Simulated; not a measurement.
## Band gap of KSrCeNbO6 (F-43m) from density functionals to GW

Which level of theory is worth its cost for the gap of KSrCeNbO6 (F-43m)?

Method: density functionals, hybrids and G0W0, plane waves, PAW.

In doubt: a part-filled 4f shell, where there is one, can sit in one of many states (step 5), so energies may not be the lowest and differences between runs may mislead; derivatives with an open 4f shell can jump between states (step 5), which bears on forces and vibrations.

## 1. The starting structure

It takes space group F-43m (No. 216, cubic). Conventional cell: a = 8.506 Å, b = 8.506 Å, c = 8.506 Å, α = 90.00°, β = 90.00°, γ = 90.00°. Nearest to K lie 12 O at 3.01 Å. Sr has 12 O at 3.01 Å nearest. Nearest to Ce lie 6 O at 2.24 Å. Nearest to Nb lie 6 O at 2.02 Å. O has 1 Nb at 2.02 Å and 1 Ce at 2.24 Å and 2 K at 3.01 Å and 2 Sr at 3.01 Å nearest. Farther neighbours and most contacts between anions are not listed.

The cell and positions are those that the Materials Project relaxed with its own functionals (PBE, PBE+U or r2SCAN), kept fixed. At the settings of the band run the largest force is still 0.40 eV/Å. Spin-orbit coupling is left out unless a step names it.

## 2. LDA on the 6×6×6 mesh

This step: DFT, LDA, plane waves, PAW; PAW set soft_1.

The input, input.yaml:

```yaml
crystal:
  lattice:
    - [0.0, 4.25313035, 4.25313035]
    - [4.25313035, 0.0, 4.25313035]
    - [4.25313035, 4.25313035, 0.0]
  atoms:
    - { symbol: K, position: [0.75, 0.75, 0.75] }
    - { symbol: Sr, position: [0.25, 0.25, 0.25] }
    - { symbol: Ce, position: [0.0, 0.0, 0.0] }
    - { symbol: Nb, position: [0.5, 0.5, 0.5] }
    - { symbol: O, position: [0.73719106, 0.26280894, 0.26280894] }
    - { symbol: O, position: [0.26280894, 0.73719106, 0.73719106] }
    - { symbol: O, position: [0.73719106, 0.73719106, 0.26280894] }
    - { symbol: O, position: [0.26280894, 0.26280894, 0.73719106] }
    - { symbol: O, position: [0.26280894, 0.73719106, 0.26280894] }
    - { symbol: O, position: [0.73719106, 0.26280894, 0.73719106] }
kpoints:
  mp_grid: { grid: [6, 6, 6] }
  band_path:
    path:
      - [0.0, 0.0, 0.0]
      - [-0.5, -0.5, 0.0]
      - [-0.375, -0.375, 0.25]
      - [-0.375, 0.0, 0.375]
      - [0.0, 0.0, 0.5]
      - [-0.5, -0.25, 0.25]
    npoints: 1
hamiltonian:
  xc: lda
  pseudopotentials: { kind: paw, paw: { folder: soft_1 }, xc_functional: pbe }
scf:
  occupations: { method: fixed }
  n_extra_bands: 7
output:
  eigenvalues: true
  forces: true
  stress: true
  write_density: true
  write_potential: true
  elf: true
  volumetric_format: npy
```

Launch:

```sh
$ dft run input.yaml --threads 2 --pin off --max-ram 92160MiB --backend cuda --events-out ev --progress --plain --runs-dir out --devices 1 --max-vram 13GiB
```

Numbers of over 12 decimals in the logs are rounded to 6 here.

What it wrote:

```text
scf.n_extra_bands = 7 over 40 filled bands (N_el = 80.0): the run solves 47 bands
GPUs: using 1 of 1 available (devices: 1).
Engine: dft, x86_64-unknown-linux-gnu
Pseudopotentials: kind: paw
Pseudopotential: K, paw, valence charge 9, recommended cutoff 420 eV (normal), soft_1/K.paw
Pseudopotential: Sr, paw, valence charge 10, recommended cutoff 420 eV (normal), soft_1/Sr.paw
Pseudopotential: Ce, paw, valence charge 12, recommended cutoff 420 eV (normal), soft_1/Ce.paw
Pseudopotential: Nb, paw, valence charge 13, recommended cutoff 420 eV (normal), soft_1/Nb.paw
Pseudopotential: O, paw, valence charge 6, recommended cutoff 420 eV (normal), soft_1/O.paw
Functional definition: SPW92
  exchange = slater_x
  correlation = pw_c
device memory: the entry about to start is reckoned to put 3.2 GiB on a device that reports 39.1 GiB free (of which the cap on the GPU budget leaves the run 13.0 GiB)
GPU FFT provider: cuFFT
GPU libraries: cuBLAS 13.8.2, cuFFT 12.4.0, cuSOLVER 12.3.4
Crystal: 10 atoms, lattice volume = 153.871 Å³
Basis set: ecut = 420 eV, 2975 PW (Γ)
Bands: 47, of which v1, the nominal top of the filled ones, is band 40 counted from 1 (39 counted from 0)
Symmetry: 24 space group operations
Space group: F-43m (ITA 216), of the structure as read, at distance tolerance 5.4e-5 Å
k-points: 16 of 216 (time reversal used)
Non-local potential: K, projectors of the file, l = 0: 3, l = 1: 2, l = 2: 2
Non-local potential: Sr, projectors of the file, l = 0: 3, l = 1: 2, l = 2: 2
Non-local potential: Ce, projectors of the file, l = 0: 3, l = 1: 2, l = 2: 2, l = 3: 3
Non-local potential: Nb, projectors of the file, l = 0: 3, l = 1: 2, l = 2: 2, l = 3: 1
Non-local potential: O, projectors of the file, l = 0: 2, l = 1: 2, l = 2: 1
PAW form: soft (Blöchl's): semilocal exchange-correlation on the pseudo side does not see the compensation charge
PAW frozen core: K, regenerated for the run's functional, and the local potential with it (the file was generated under x = pbe(κ = 0.804, μ = 0.219515), c = pbe(β = 0.066725))
PAW frozen core: Sr, regenerated for the run's functional, and the local potential with it (the file was generated under x = pbe(κ = 0.804, μ = 0.219515), c = pbe(β = 0.066725))
PAW frozen core: Ce, regenerated for the run's functional, and the local potential with it (the file was generated under x = pbe(κ = 0.804, μ = 0.219515), c = pbe(β = 0.066725))
PAW frozen core: Nb, regenerated for the run's functional, and the local potential with it (the file was generated under x = pbe(κ = 0.804, μ = 0.219515), c = pbe(β = 0.066725))
PAW frozen core: O, regenerated for the run's functional, and the local potential with it (the file was generated under x = pbe(κ = 0.804, μ = 0.219515), c = pbe(β = 0.066725))
PAW one-centre angular grid: K, 110 points (default); XC on 64 Gauss nodes
PAW one-centre angular grid: Sr, 110 points (default); XC on 64 Gauss nodes
PAW one-centre angular grid: Ce, 590 points (default); XC on 64 Gauss nodes
PAW one-centre angular grid: Nb, 590 points (default); XC on 64 Gauss nodes
PAW one-centre angular grid: O, 110 points (default); XC on 64 Gauss nodes
Initial density: superposition of atomic densities (chi_scale 0.1, normalization cell, long waves kept (reshape's long-wave potential 0.01 eV rms))
Initial wavefunctions: pseudopotential atomic-orbital guess
GPU buffer pool allocated for 91125 grid points (all kernels)
GPU transforms: local potential and band sums: pruned to the plane-wave sphere, on 45×45×45
Functional: x = slater, c = lda
SCF iter   1: F=—  HF=-19132.090463 eV  |F-HF|=—  |Δ(HF+E_count)|=         —  Δρ=1.77e-1  dr2=9.60e1  ethr=3.10e-3  ⟨swp⟩=4.7  Hψ=2576  notcnv=0  defer=47
preconditioner: auto → Resta (q_TF=auto, 2.447 Å⁻¹)  ε∞=8.8  [insulator: Δε(μ)=0.000 eV  Ē_g=8.709 eV  n_scr=26 (ndim 8)  ℏωp=24.3 eV  f_vac=0.000  ε∞_Penn≈8.8]
SCF iter   2: F=—  HF=-19138.108455 eV  |F-HF|=—  |Δ(HF+E_count)|=    6.02e0  Δρ=1.37e-1  dr2=3.11e1  ethr=3.10e-3  ⟨swp⟩=5.2  Hψ=2405  notcnv=0  defer=63
SCF iter   3: F=—  HF=-19129.735353 eV  |F-HF|=—  |Δ(HF+E_count)|=    8.37e0  Δρ=7.90e-2  dr2=1.04e1  ethr=3.10e-3  ⟨swp⟩=3.4  Hψ=1530  notcnv=0  defer=66
SCF iter   4: F=—  HF=-19126.259156 eV  |F-HF|=—  |Δ(HF+E_count)|=    3.48e0  Δρ=2.51e-2  dr2=1.96e0  ethr=3.10e-3  ⟨swp⟩=4.4  Hψ=2209  notcnv=0  defer=53
SCF iter   5: F=—  HF=-19126.330306 eV  |F-HF|=—  |Δ(HF+E_count)|=   7.12e-2  Δρ=4.24e-2  dr2=4.18e0  ethr=2.45e-3  ⟨swp⟩=2.0  Hψ=1057  notcnv=0  defer=48
SCF iter   6: F=—  HF=-19126.263539 eV  |F-HF|=—  |Δ(HF+E_count)|=   6.68e-2  Δρ=2.55e-2  dr2=1.37e0  ethr=2.45e-3  ⟨swp⟩=4.5  Hψ=2240  notcnv=0  defer=47
SCF iter   7: F=—  HF=-19126.054450 eV  |F-HF|=—  |Δ(HF+E_count)|=   2.09e-1  Δρ=1.27e-2  dr2=3.47e-1  ethr=1.71e-3  ⟨swp⟩=3.5  Hψ=1479  notcnv=0  defer=46
SCF iter   8: F=—  HF=-19126.007484 eV  |F-HF|=—  |Δ(HF+E_count)|=   4.70e-2  Δρ=3.81e-3  dr2=3.18e-2  ethr=4.33e-4  ⟨swp⟩=3.6  Hψ=1123  notcnv=0  defer=54
SCF iter   9: F=—  HF=-19126.004309 eV  |F-HF|=—  |Δ(HF+E_count)|=   3.17e-3  Δρ=1.13e-3  dr2=2.83e-3  ethr=3.98e-5  ⟨swp⟩=3.2  Hψ=1030  notcnv=0  defer=62
SCF iter  10: F=—  HF=-19126.004090 eV  |F-HF|=—  |Δ(HF+E_count)|=   2.19e-4  Δρ=3.21e-4  dr2=2.35e-4  ethr=3.54e-6  ⟨swp⟩=2.7  Hψ=1154  notcnv=0  defer=72
SCF iter  11: F=—  HF=-19126.004056 eV  |F-HF|=—  |Δ(HF+E_count)|=   3.42e-5  Δρ=4.46e-5  dr2=3.91e-6  ethr=2.94e-7  ⟨swp⟩=2.4  Hψ=1173  notcnv=0  defer=72
SCF iter  12: F=—  HF=-19126.004112 eV  |F-HF|=—  |Δ(HF+E_count)|=   5.60e-5  Δρ=9.37e-6  dr2=2.04e-7  ethr=4.89e-9  ⟨swp⟩=2.1  Hψ=968  notcnv=0  defer=54
SCF iter  13: F=-19126.004112 eV  HF=-19126.004112 eV  |F-HF|=3.88e-8  |Δ(HF+E_count)|=   2.29e-8  Δρ=5.87e-6  dr2=4.57e-8  ethr=1.25e-10  ⟨swp⟩=18.4  Hψ=7055  notcnv=0
SCF 1 converged in 13 iterations: F = -19126.004112 eV  dr2 = 4.57e-8
[...]
device memory: the entry about to start is reckoned to put 2.2 GiB on a device that reports 39.0 GiB free (of which the cap on the GPU budget leaves the run 13.0 GiB)
NSCF: frozen V_eff on 6 k-points
SCF converged after 13 iterations
Free energy (F): -19126.004112 eV
Harris-Foulkes:  -19126.004112 eV  (|F-HF|=3.88e-8)
Internal energy: -19126.004112 eV  (E = F + TS)
E sigma→0 (E₀):  -19126.004112 eV
Fermi energy:    7.325089 eV
--- Per-component energies (eV) ---
  E_band       = -398.249175
  E_kinetic    = 2096.895671
  E_local      = -4675.347024  (includes V_loc(G=0)·N_el)
  E_nonlocal   = 771.730791
  E_hartree    = 1593.525757
  E_xc         = -1040.587283
  E_vxc        = -1235.964556  (∫ρ·V_xc dr)
  E_paw        = -12611.668526  (= ΣΔE_a)
  E_vpaw       = -542.627565  (= ΣTr[D̂ρ^β])
  E_aug_tail   = 0.004635  (compensation charges beyond the density's cutoff)
  E_ewald      = -5262.551516
  E_core_change = 1.993384  (= ΣΔE_core)
  E_smearing   = -0.000000  (= −TS)
  E_closure    = -0.000000  (closes the sum)
  Σ components = -19126.004112   (vs F -19126.004112, Δ=0.00e0)
--- Forces (eV/Å), atoms counted from 1 ---
  atom   1  K     -0.00000000     0.00000000     0.00000000
  atom   2  Sr     0.00000000    -0.00000000     0.00000000
  atom   3  Ce    -0.00000000     0.00000000     0.00000000
  atom   4  Nb     0.00000000     0.00000000    -0.00000000
  atom   5  O      0.52875366    -0.00000000     0.00000000
  atom   6  O     -0.52875366     0.00000000     0.00000000
  atom   7  O     -0.00000000     0.00000000    -0.52875366
  atom   8  O     -0.00000000    -0.00000000     0.52875366
  atom   9  O      0.00000000     0.52875366    -0.00000000
  atom  10  O     -0.00000000    -0.52875366     0.00000000
  max |Σ_I F_I| component: 1.09e-16 eV/Å
--- Stress (GPa, compression-positive) ---
       -9.780256      -0.000000      -0.000000
        0.000000      -9.780256       0.000000
       -0.000000       0.000000      -9.780256
  P = ⅓ Tr σ = -9.7803 GPa (-97.803 kbar)
--- Band table (eV; the first three rows and the last of 16) ---
  k-point 0: bands = [... 36 lower, 6.6801, 7.3251, 7.3251, 7.3251, 9.3584, 9.6541, 9.6541, 9.6541, ... 3 higher]
  k-point 1: bands = [... 36 lower, 6.5318, 7.2251, 7.2251, 7.2435, 9.3620, 9.5455, 9.5455, 9.6702, ... 3 higher]
  k-point 2: bands = [... 36 lower, 6.4758, 6.9569, 6.9569, 7.0396, 9.3667, 9.4575, 9.4575, 9.7007, ... 3 higher]
  k-point 15: bands = [... 36 lower, 6.4200, 6.7948, 6.9713, 7.1733, 9.3722, 9.5736, 9.6186, 9.6187, ... 3 higher]
```

Elapsed: 8.9 s, on 1 × NVIDIA H100 80GB HBM3 (shared by 6 runs) with 2 threads of AMD EPYC 7R13 (Zen 3), shared host; peak memory 1 GiB.

This step gave:

| Quantity | Value |
| --- | --- |
| pressure | -9.780 GPa |
| gap | 2.033 eV |
| valence top at | Γ |
| conduction bottom at | Γ |
| least direct gap | 2.033 eV |

The gap is direct, at Γ. The pressure of -10 GPa says that this functional would shrink the cell; it is kept.

## 3. PBEsol on the 6×6×6 mesh

This step: DFT, PBEsol, plane waves, PAW; PAW set soft_1.

input.yaml: that of step 2 with these lines changed.

```diff
@@ -28,3 +28,3 @@
 hamiltonian:
-  xc: lda
+  xc: pbesol
   pseudopotentials: { kind: paw, paw: { folder: soft_1 }, xc_functional: pbe }
@@ -37,5 +37 @@
   stress: true
-  write_density: true
-  write_potential: true
-  elf: true
-  volumetric_format: npy
```

What it wrote:

```text
[...]
GPUs: using 1 of 1 available (devices: 1).
[...]
GPU FFT provider: cuFFT
GPU libraries: cuBLAS 13.8.2, cuFFT 12.4.0, cuSOLVER 12.3.4
Crystal: 10 atoms, lattice volume = 153.871 Å³
Basis set: ecut = 420 eV, 2975 PW (Γ), exchange–correlation on 90×90×90 points (8 copies of the dense FFT grid, shifted against one another)
Bands: 47, of which v1, the nominal top of the filled ones, is band 40 counted from 1 (39 counted from 0)
Symmetry: 24 space group operations
[...]
k-points: 16 of 216 (time reversal used)
[...]
GPU buffer pool allocated for 91125 grid points (all kernels)
[...]
SCF iter   1: F=—  HF=-19372.592934 eV  |F-HF|=—  |Δ(HF+E_count)|=         —  Δρ=1.49e-1  dr2=7.23e1  ethr=3.10e-3  ⟨swp⟩=4.5  Hψ=2608  notcnv=0  defer=46
[...]
atom   5  O      0.44306898     0.00000000    -0.00000000
  atom   6  O     -0.44306898     0.00000000    -0.00000000
  atom   7  O     -0.00000000     0.00000000    -0.44306898
  atom   8  O     -0.00000000    -0.00000000     0.44306898
  atom   9  O      0.00000000     0.44306898    -0.00000000
  atom  10  O     -0.00000000    -0.44306898     0.00000000
  max |Σ_I F_I| component: 1.12e-16 eV/Å
--- Stress (GPa, compression-positive) ---
       -6.167302      -0.000000      -0.000000
        0.000000      -6.167302       0.000000
       -0.000000       0.000000      -6.167302
  P = ⅓ Tr σ = -6.1673 GPa (-61.673 kbar)
--- Band table (eV; the first three rows and the last of 16) ---
  k-point 0: bands = [... 36 lower, 6.9303, 7.5727, 7.5727, 7.5727, 9.6344, 9.9344, 9.9344, 9.9344, ... 3 higher]
  k-point 1: bands = [... 36 lower, 6.7831, 7.4740, 7.4740, 7.4915, 9.6377, 9.8253, 9.8253, 9.9503, ... 3 higher]
  k-point 2: bands = [... 36 lower, 6.7262, 7.2080, 7.2080, 7.2884, 9.6420, 9.7375, 9.7375, 9.9806, ... 3 higher]
  k-point 15: bands = [... 36 lower, 6.6729, 7.0461, 7.2240, 7.4230, 9.6471, 9.8536, 9.8987, 9.8991, ... 3 higher]
[key lines of the parts left out:]
SCF converged after 12 iterations
Free energy (F): -19367.074482 eV
Fermi energy:    7.572728 eV
```

Wall time 12 s (1 × NVIDIA H100 80GB HBM3 (shared by 6 runs) with 2 threads); peak memory 0.99 GiB; 16 s of CPU time.

Numbers from this step:

```yaml
pressure: -6.167 GPa
gap: 2.062 eV
valence_top_at: Γ
conduction_bottom_at: Γ
least_direct_gap: 2.062 eV
```

The gap stands +0.03 eV against LDA.

## 4. PBE on the 6×6×6 mesh

This step: DFT, PBE, plane waves, PAW; PAW set soft_1.

input.yaml: that of step 3 with these lines changed.

```diff
@@ -20,14 +20,10 @@
     path:
-      - [0.0, 0.0, 0.0]
-      - [-0.5, -0.5, 0.0]
-      - [-0.375, -0.375, 0.25]
-      - [-0.375, 0.0, 0.375]
-      - [0.0, 0.0, 0.5]
-      - [-0.5, -0.25, 0.25]
-    npoints: 1
+      - [[0.0, 0.0, 0.0], [-0.5, -0.5, 0.0], [-0.375, -0.375, 0.25]]
+      - [[-0.375, 0.0, 0.375], [0.0, 0.0, 0.0], [0.0, 0.0, 0.5], [-0.5, -0.25, 0.25], [-0.5, -0.5, 0.0]]
+    npoints: 10
 hamiltonian:
-  xc: pbesol
-  pseudopotentials: { kind: paw, paw: { folder: soft_1 }, xc_functional: pbe }
+  xc: pbe
+  pseudopotentials: { kind: paw, paw: { folder: soft_1 } }
 scf:
-  occupations: { method: fixed }
+  occupations: { method: fermi_dirac, width: 0.02 }
   n_extra_bands: 7
@@ -37 +33,5 @@
   stress: true
+  write_density: true
+  write_potential: true
+  elf: true
+  volumetric_format: npy
```

What it wrote:

```text
[...]
GPUs: using 1 of 1 available (devices: 1).
[...]
GPU FFT provider: cuFFT
GPU libraries: cuBLAS 13.8.2, cuFFT 12.4.0, cuSOLVER 12.3.4
Crystal: 10 atoms, lattice volume = 153.871 Å³
Basis set: ecut = 420 eV, 2975 PW (Γ), exchange–correlation on 90×90×90 points (8 copies of the dense FFT grid, shifted against one another)
[...]
k-point 0: bands = [... 36 lower, 7.0726, 7.7144, 7.7144, 7.7144, 9.7749, 10.0774, 10.0774, 10.0774, ... 3 higher]
  k-point 1: bands = [... 36 lower, 6.9301, 7.6178, 7.6178, 7.6346, 9.7779, 9.9765, 9.9765, 10.0929, ... 3 higher]
  k-point 2: bands = [... 36 lower, 6.8802, 7.3574, 7.3574, 7.4350, 9.7817, 9.8892, 9.8892, 10.1223, ... 3 higher]
  k-point 15: bands = [... 36 lower, 6.8303, 7.1916, 7.3683, 7.5669, 9.7863, 10.0011, 10.0428, 10.0432, ... 3 higher]
[key lines of the parts left out:]
SCF converged after 10 iterations
Free energy (F): -19628.124020 eV
Fermi energy:    8.717269 eV
P = ⅓ Tr σ = -1.8672 GPa (-18.672 kbar)
```

Run time: 8.4 s. Hardware: 1 × NVIDIA H100 80GB HBM3 (shared by 6 runs) with 2 threads; peak memory 1 GiB; 8.9 s of CPU time.

This step gave:

* pressure: -1.867 GPa
* gap: 2.061 eV
* valence top at: Γ
* conduction bottom at: Γ
* least direct gap: 2.061 eV

The gap stands +0.03 eV against LDA.

## 5. PBE+SOC on the 6×6×6 mesh

The many-body steps leave out spin-orbit coupling, so its effect is taken from a two-component run, with twice the bands.

This step: DFT, PBE with spin-orbit coupling, plane waves, PAW; PAW set soft_1.

input.yaml, the sections that differ from step 4:

```yaml
kpoints:
  mp_grid: { grid: [6, 6, 6] }
  band_path:
    path:
      - [0.0, 0.0, 0.0]
      - [-0.5, -0.5, 0.0]
      - [-0.375, -0.375, 0.25]
      - [-0.375, 0.0, 0.375]
      - [0.0, 0.0, 0.5]
      - [-0.5, -0.25, 0.25]
    npoints: 1
hamiltonian:
  xc: pbe
  pseudopotentials: { kind: paw_fr, paw: { folder: soft_1 } }
scf:
  occupations: { method: fixed }
  n_extra_bands: 14
magnetization:
  noncollinear: true
  spin_orbit: true
# crystal, output: as in step 4
```

What it wrote:

```text
[...]
GPUs: using 1 of 1 available (devices: 1).
[...]
non-collinear run that drives no moment, with spin-orbit: no starting moment large enough to seed its density (crystal.atoms[].spin), no starting occupations that ask for one, no magnetisation constraint and no magnetic field, so the semilocal B_xc is pinned to zero
[...]
k-point 0: bands = [... 76 lower, 7.7155, 7.7155, 7.7155, 7.7155, 9.7181, 9.7181, 10.0778, 10.0778, ... 10 higher]
  k-point 1: bands = [... 76 lower, 7.6275, 7.6280, 7.6319, 7.6319, 9.7088, 9.7088, 9.9542, 9.9637, ... 10 higher]
  k-point 2: bands = [... 76 lower, 7.3744, 7.3751, 7.4311, 7.4311, 9.6945, 9.6945, 9.8486, 9.8528, ... 10 higher]
  k-point 15: bands = [... 76 lower, 7.3638, 7.3841, 7.5694, 7.5740, 9.7146, 9.7182, 9.9827, 9.9899, ... 10 higher]
[key lines of the parts left out:]
SCF converged after 15 iterations
Magnetization: |M| = 0.0000 μB,  M = (+0.0000, +0.0000, +0.0000) μB
Free energy (F): -19635.682576 eV
Fermi energy:    7.715451 eV
P = ⅓ Tr σ = -1.9092 GPa (-19.092 kbar)
```

Run time: 15 s. Hardware: 1 × NVIDIA H100 80GB HBM3 (shared by 6 runs) with 2 threads; peak memory 1.3 GiB.

This step gave:

```
pressure             : -1.909 GPa
gap                  : 1.973 eV
valence top at       : Γ
conduction bottom at : L
least direct gap     : 2.003 eV
```

The gap stands −0.09 eV against PBE, and the conduction bottom moves to (0.000, 0.000, 0.500).

## 6. r2SCAN on the 6×6×6 mesh

The meta-GGA depends on the orbitals through the kinetic-energy density, which usually opens the gap somewhat.

This step: DFT, r2SCAN, plane waves, PAW; PAW set soft_1.

input.yaml: that of step 5 with these lines changed.

```diff
@@ -28,10 +28,7 @@
 hamiltonian:
-  xc: pbe
-  pseudopotentials: { kind: paw_fr, paw: { folder: soft_1 } }
+  xc: r2scan
+  pseudopotentials: { kind: paw, paw: { folder: soft_1 } }
 scf:
   occupations: { method: fixed }
-  n_extra_bands: 14
-magnetization:
-  noncollinear: true
-  spin_orbit: true
+  n_extra_bands: 7
 output:
@@ -40,5 +37 @@
   stress: true
-  write_density: true
-  write_potential: true
-  elf: true
-  volumetric_format: npy
```

What it wrote:

```text
[...]
GPUs: using 1 of 1 available (devices: 1).
[...]
GPU FFT provider: cuFFT
GPU libraries: cuBLAS 13.8.2, cuFFT 12.4.0, cuSOLVER 12.3.4
Crystal: 10 atoms, lattice volume = 153.871 Å³
Basis set: ecut = 500 eV, 3839 PW (Γ), exchange–correlation on 180×180×180 points (64 copies of the dense FFT grid, shifted against one another)
[...]
k-point 0: bands = [... 36 lower, 6.7224, 7.3808, 7.3808, 7.3808, 9.7032, 10.0399, 10.0399, 10.0399, ... 3 higher]
  k-point 1: bands = [... 36 lower, 6.5813, 7.2837, 7.2837, 7.3001, 9.7055, 9.9497, 9.9497, 10.0544, ... 3 higher]
  k-point 2: bands = [... 36 lower, 6.5286, 7.0222, 7.0222, 7.0969, 9.7085, 9.8633, 9.8633, 10.0822, ... 3 higher]
  k-point 15: bands = [... 36 lower, 6.4881, 6.8433, 7.0216, 7.2300, 9.7123, 9.9697, 10.0071, 10.0085, ... 3 higher]
[key lines of the parts left out:]
SCF converged after 10 iterations
Free energy (F): -19677.617698 eV
Fermi energy:    7.380814 eV
P = ⅓ Tr σ = -4.8912 GPa (-48.912 kbar)
```

The job ended after 8.8 s (1 × NVIDIA H100 80GB HBM3 (shared by 6 runs) with 2 threads; peak memory 1.2 GiB; 14 s of CPU time).

Numbers from this step:

```
pressure             : -4.891 GPa
gap                  : 2.322 eV
valence top at       : Γ
conduction bottom at : Γ
least direct gap     : 2.322 eV
```

The gap stands +0.29 eV against LDA.

(Part 1 of 2 ends here.)

[Paths, hosts, dates, memory and timing lines, banners, echoed tables and standing remarks are left out of the program output.]

[Logs are printed without paths, hosts, clocks, repeated set-up lines and the standing remarks that a program may print on its own settings, such as how far it seeks lower states.]

[Runs of the session that timed out or met a known fault of the program may be left out.]

[Cells called generated may have been cut or substituted from an entry of the Crystallography Open Database or the Materials Project.]

[Hosts, paths, dates, database ids (printed as entryN), source tags and the programs' standing remarks are cut or masked in the printed files.]
